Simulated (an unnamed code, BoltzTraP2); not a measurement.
## Cu2O (Cuprite): polar coupling, polarons and model mobilities: zone-centre phonons and dielectric response

unnamed code; DFT PBEsol, scalar-relativistic, plane waves, PAW.

Polar scattering is set by the two dielectric constants and the longitudinal optical modes, which linear response at the zone centre gives.

The database entry behind the starting cell differs from later determinations by our own check (0.1 to 0.3 % short, probably kX units), so it need not match the best structure at ambient conditions.

input.yaml reads:

```yaml
crystal:
  lattice:
    - [4.26, 0.0, 0.0]
    - [0.0, 4.26, 0.0]
    - [0.0, 0.0, 4.26]
  atoms:
    - { symbol: Cu, position: [0.25, 0.25, 0.25] }
    - { symbol: Cu, position: [0.25, 0.75, 0.75] }
    - { symbol: Cu, position: [0.75, 0.75, 0.25] }
    - { symbol: Cu, position: [0.75, 0.25, 0.75] }
    - { symbol: O, position: [0.0, 0.0, 0.0] }
    - { symbol: O, position: [0.5, 0.5, 0.5] }
kpoints:
  mp_grid: { grid: [8, 8, 8] }
hamiltonian:
  xc: pbesol
scf:
  occupations: { method: fixed }
output:
  eigenvalues: true
phonons:
  method: dfpt
  dielectric: true
  rigid_motions: translations
```

Command:

```console
> dft run input.yaml --threads 4 --pin off --max-ram 16384MiB --backend cpu --events-out ev --progress --plain --runs-dir out
```

**Question.** What does this run give for the Born charge?

Neutrality makes the Born charges add up to zero. The most electronegative element, O, alone carries negative charge. Symmetry leaves 2 kinds of site among the 6 atoms, and equivalent atoms share their principal values.

ε∞:

```
9.44 0.00 0.00
0.00 9.44 0.00
0.00 0.00 9.44
```

ε₀ (ions relaxed, fixed cell):

```
10.29  0.00  0.00
 0.00 10.29  0.00
 0.00  0.00 10.29
```

Born charge (rows field, columns displacement) (e), principal values of the symmetric part by kind of site:

| atom | atoms with these values | low | middle | high | mean |
| --- | --- | --- | --- | --- | --- |
| Cu1 | 4 | 0.42 | 0.42 | 1.63 | 0.82 |
| O5 | 2 | -1.64 | -1.64 | -1.64 | -1.64 |

In full for O5:

```
-1.64  0.00  0.00
 0.00 -1.64  0.00
 0.00  0.00 -1.64
```

Transverse modes. Infrared lines, with heights relative to the strongest:

| position (cm⁻¹) | label | IR intensity ((D/A)^2/amu), degenerate modes summed, relative |
| --- | --- | --- |
| 71 | T2u | 0.0 |
| 82 | Eu | 0.0 |
| 149 | T1u | 1.9 |
| 342 | A2u | 0.0 |
| 510 | T2g | 0.0 |
| 623 | T1u | 100 |

No LO-TO term; unit eigenvectors of the mass-weighted matrix. The modes at Γ (shares of kinetic energy by element, %):

| mode | frequency (cm⁻¹) | symmetry | Cu % | O % |
| --- | --- | --- | --- | --- |
| 1 | 0.0 | T1u | 89 | 11 |
| 2 | 0.0 | T1u | 89 | 11 |
| 3 | 0.0 | T1u | 89 | 11 |
| 4 | 70.8 | T2u | 100 | 0 |
| 5 | 70.8 | T2u | 100 | 0 |
| 6 | 70.8 | T2u | 100 | 0 |
| 7 | 81.5 | Eu | 100 | 0 |
| 8 | 81.5 | Eu | 100 | 0 |
| 9 | 149.1 | T1u | 89 | 11 |
| 10 | 149.1 | T1u | 89 | 11 |
| 11 | 149.1 | T1u | 89 | 11 |
| 12 | 342.5 | A2u | 100 | 0 |
| 13 | 509.6 | T2g | 0 | 100 |
| 14 | 509.6 | T2g | 0 | 100 |
| 15 | 509.6 | T2g | 0 | 100 |
| 16 | 623.2 | T1u | 22 | 78 |
| 17 | 623.2 | T1u | 22 | 78 |
| 18 | 623.2 | T1u | 22 | 78 |

Displacements in mode 5 (70.8 cm⁻¹), the largest set to 1:
```
Cu1 -0.55  0.13  0.43
Cu2  0.55 -0.45  1.00
Cu3 -0.87  0.45 -0.43
Cu4  0.87 -0.13 -1.00
O5   0.00  0.00  0.00
O6   0.00  0.00  0.00
```

Displacements in mode 16 (623.2 cm⁻¹), the largest set to 1:
```
Cu1  0.00 -0.03  0.02
Cu2  0.03 -0.05  0.00
Cu3 -0.18 -0.20  0.20
Cu4  0.20 -0.22  0.22
O5  -0.11  1.00 -0.86
O6  -0.11  1.00 -0.86
```

Run time: 98 s on 4 threads of Arm Neoverse V2, shared host (unnamed code, DFPT phonons, PBEsol, Cu2O, 6 atoms, k-mesh 8×8×8, cutoff 420 eV).

[Launcher and loader lines and one remark on files are left out of these logs.]

[Logs are printed without paths, hosts, clocks, repeated set-up lines and the standing remarks that a program may print on its own settings, such as how far it seeks lower states.]

[Hosts, paths, dates, database ids (printed as entryN), source tags and the programs' standing remarks are cut or masked in the printed files.]
